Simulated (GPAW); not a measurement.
# CrO2: what the settings do to the optical spectrum, part 2 of 2

Settings are changed, step by step, from a base run on CrO2.

GPAW 26.7.0; DFT, PBE, plane-wave PAW (GPAW data sets), scalar-relativistic, RPA, optical limit.

So far. Step 2 (Ground state): There are states at the Fermi level within the smearing, so the occupations stay smeared and the carriers get a Drude term. Step 6 (Broadening, 0.5 eV): The most distinct maxima of the Im ε (base run) lie at 2.74, 9.48 and 14.31 eV, the highest at 2.74 eV. 

### 7. A changed input

In this try the input is made faulty on purpose, to show what that does.

File df.py:

```python
from gpaw.response.df import DielectricFunction

df = DielectricFunction('full.gpw', frequencies={'type': 'nonlinear', 'domega0': 0.03, 'omega2': 8},
                        ecut=30,
                        eta=0.005,
                        nbands=39,
                        rate=0.2,
                        txt='df.txt')
for direction in ['x']:
    df.get_dielectric_function(xc='RPA', direction=direction, filename=f'df_{direction}.csv')
```

Started as:

```bash
OMP_NUM_THREADS=1 python df.py
```

The program printed:

```text
Using integrator: PointIntegrator
NonLinearFrequencyDescriptor(from 0.000 to 36.247 eV, 421 points)
Nonperiodic BCs:  [False False False]
Using integrator: PointIntegrator
NonLinearFrequencyDescriptor(from 0.000 to 36.247 eV, 421 points)
Nonperiodic BCs:  [False False False]
Using integrator: PointIntegrator

Calculating chi0 body with:
    Ground state adapter containing:
    Number of spins: 2
    Number of kpoints: 768
    Number of irreducible kpoints: 147
    Number of completely occupied states: 16
    Number of partially occupied states: 22

    Linear response parametrization:
    q_c: [0.0, 0.0, 0.0]
    Number of frequency points: 421
    Planewave cutoff: 30.0
    Number of bands: 39
    Number of planewaves: 19
    Broadening (eta): 0.005

Integrating chi0 body.

Symmetries of q_c:
    Direct symmetries (Uq -> q): 8
    Indirect symmetries (TUq -> q): 0
In total 8 allowed symmetries.

147 groups of equivalent kpoints. 80.859375% reduction.

Integral kind: spectral function

Calculating chi0 optical extensions with:
    Ground state adapter containing:
    Number of spins: 2
    Number of kpoints: 768
    Number of irreducible kpoints: 147
    Number of completely occupied states: 16
    Number of partially occupied states: 22

    Linear response parametrization:
    Number of frequency points: 421
    Planewave cutoff: 30.0
    Number of bands: 39
    Number of planewaves: 19
    Broadening (eta): 0.005
Integrating chi0 head and wings.

Symmetries of q_c:
    Direct symmetries (Uq -> q): 8
    Indirect symmetries (TUq -> q): 0
In total 8 allowed symmetries.

147 groups of equivalent kpoints. 80.859375% reduction.

Integral kind: spectral function wings

Calculating drude chi0 with:
    Number of frequency points:421
    Plasma frequency decay rate: 0.2 eV

    Ground state adapter containing:
    Number of spins: 2
    Number of kpoints: 768
    Number of irreducible kpoints: 147
    Number of completely occupied states: 16
    Number of partially occupied states: 22

Symmetries of q_c:
    Direct symmetries (Uq -> q): 8
    Indirect symmetries (TUq -> q): 0
In total 8 allowed symmetries.

147 groups of equivalent kpoints. 80.859375% reduction.

Integral kind: intraband
Plasma frequency:
[[1.6 -0.j 0.02+0.j 0.  +0.j]
 [0.02+0.j 1.6 -0.j 0.  +0.j]
 [0.  +0.j 0.  +0.j 1.83-0.j]]
```

It took 56 s on 1 thread of Arm Neoverse V2, shared host; peak memory 0.28 GiB.

The run finished. A setting was moved off its sound value on purpose, so it serves as a test and not as the result.

The fault put into the input: a broadening far under the mesh's level spacing.

The base run's input doesn't have this fault.

The Im ε has structure finer than the step of the table below, so its rows give means over 0.5 eV, whole bins alone (the curve runs from 0.619 to 15.8 eV). Peaks (eV: height): sound run 2.74: 8.83, 9.48: 8.22, 14.31: 4.63; this run 0.68: 18.1, 0.85: 16.1, 1.01: 15.0, 2.17: 11.6, 2.78: 12.6, 9.48: 11.1, 9.82: 11.7.

The runs together. The Im ε by photon energy; means over each step:

```csv
photon energy (eV),sound run,this run
1.0,10.8,11.2
1.5,5.00,4.19
2.0,5.66,5.73
2.5,7.43,7.68
3.0,7.50,7.62
3.5,7.12,7.41
4.0,6.25,6.44
4.5,5.56,5.45
5.0,5.59,5.76
5.5,5.71,5.76
6.0,5.49,5.65
6.5,4.69,4.65
7.0,4.35,4.59
7.5,3.09,2.92
8.0,2.47,2.25
8.5,2.62,2.28
9.0,4.41,4.23
9.5,7.59,8.48
10.0,5.47,5.80
10.5,2.86,2.49
11.0,2.67,2.47
11.5,3.27,3.31
12.0,3.81,3.92
12.5,3.96,4.02
13.0,3.76,3.79
13.5,3.47,3.34
14.0,4.30,4.46
14.5,4.47,4.59
15.0,4.40,4.61
15.5,3.71,3.84
```

### 8. Carrier damping, 0.01 eV

The Drude term's damping is changed.

Edit df.py of step 7 so:

```diff
@@ -4,5 +4,5 @@
                         ecut=30,
-                        eta=0.005,
+                        eta=0.1,
                         nbands=39,
-                        rate=0.2,
+                        rate=0.01,
                         txt='df.txt')
```

Started as:

```bash
OMP_NUM_THREADS=1 python df.py
```

The program printed:

```text
Using integrator: PointIntegrator
NonLinearFrequencyDescriptor(from 0.000 to 36.247 eV, 421 points)
Nonperiodic BCs:  [False False False]
Using integrator: PointIntegrator
NonLinearFrequencyDescriptor(from 0.000 to 36.247 eV, 421 points)
Nonperiodic BCs:  [False False False]
Using integrator: PointIntegrator

Calculating chi0 body with:
    Ground state adapter containing:
    Number of spins: 2
    Number of kpoints: 768
    Number of irreducible kpoints: 147
    Number of completely occupied states: 16
    Number of partially occupied states: 22

[...]
Integral kind: spectral function wings

Calculating drude chi0 with:
    Number of frequency points:421
    Plasma frequency decay rate: 0.01 eV

    Ground state adapter containing:
    Number of spins: 2
    Number of kpoints: 768
    Number of irreducible kpoints: 147
    Number of completely occupied states: 16
    Number of partially occupied states: 22

Symmetries of q_c:
    Direct symmetries (Uq -> q): 8
    Indirect symmetries (TUq -> q): 0
In total 8 allowed symmetries.

147 groups of equivalent kpoints. 80.859375% reduction.

Integral kind: intraband
Plasma frequency:
[[1.6 -0.j 0.02+0.j 0.  +0.j]
 [0.02+0.j 1.6 -0.j 0.  +0.j]
 [0.  +0.j 0.  +0.j 1.83-0.j]]
```

Run time: 56 s. Hardware: 1 thread; peak memory 0.28 GiB.

The runs together. The Im ε by photon energy; read off at these points:

```csv
photon energy (eV),base run,"carrier damping, 0.01 eV"
1.00,11.4,10.5
1.50,4.44,4.17
2.00,5.34,5.22
2.50,6.80,6.74
2.74,8.83,8.79
3.00,7.41,7.38
3.50,7.24,7.22
4.00,6.08,6.07
4.50,5.66,5.65
5.00,5.75,5.74
5.50,5.90,5.89
5.77,6.03,6.02
6.00,5.66,5.65
6.50,4.93,4.93
7.00,4.56,4.56
7.50,3.09,3.09
8.00,2.52,2.52
8.50,2.47,2.47
9.00,4.32,4.32
9.50,8.20,8.20
10.00,5.11,5.11
10.50,2.77,2.77
11.00,2.60,2.60
11.50,3.40,3.40
12.00,3.86,3.86
12.50,3.90,3.90
13.00,3.74,3.74
13.50,3.37,3.37
14.00,4.38,4.38
14.31,4.63,4.63
14.50,4.39,4.39
15.00,4.51,4.51
15.50,3.70,3.70
```

The most distinct maxima of the Im ε (base run) lie at 2.74, 9.48 and 14.31 eV, the highest at 2.74 eV. 

### 9. What came out

What this shows: The carriers' damping of 0.2 eV is typed, not computed; it shapes the response at the lowest energies. The magnetic state comes from one start and need not be the lowest. The curves end at 16 eV, about where the summed bands run out. In this version of GPAW the matrix elements of the optical limit are incomplete, which can lower ε − 1 by up to a tenth where first-row anions or d states rule, and shift it by more in d metals. GPAW's carrier term has the form −ωp²/(ω + i·rate)², which damps like twice the rate and fails at low energy, so the curves leave the lowest energies out. In the base run the sum runs over mesh points 0.18 Å⁻¹ apart with no interpolation, so peaks are partly noise of the mesh, and the Drude plasma energy, a sum over the Fermi surface, isn't converged.

[Machine, clock and banner lines and Python warnings are left out of the logs.]

[Logs are printed without paths, hosts, clocks, repeated set-up lines and the standing remarks that a program may print on its own settings, such as how far it seeks lower states.]

[Hosts, paths, dates, database ids (printed as entryN), source tags and the programs' standing remarks are cut or masked in the printed files.]
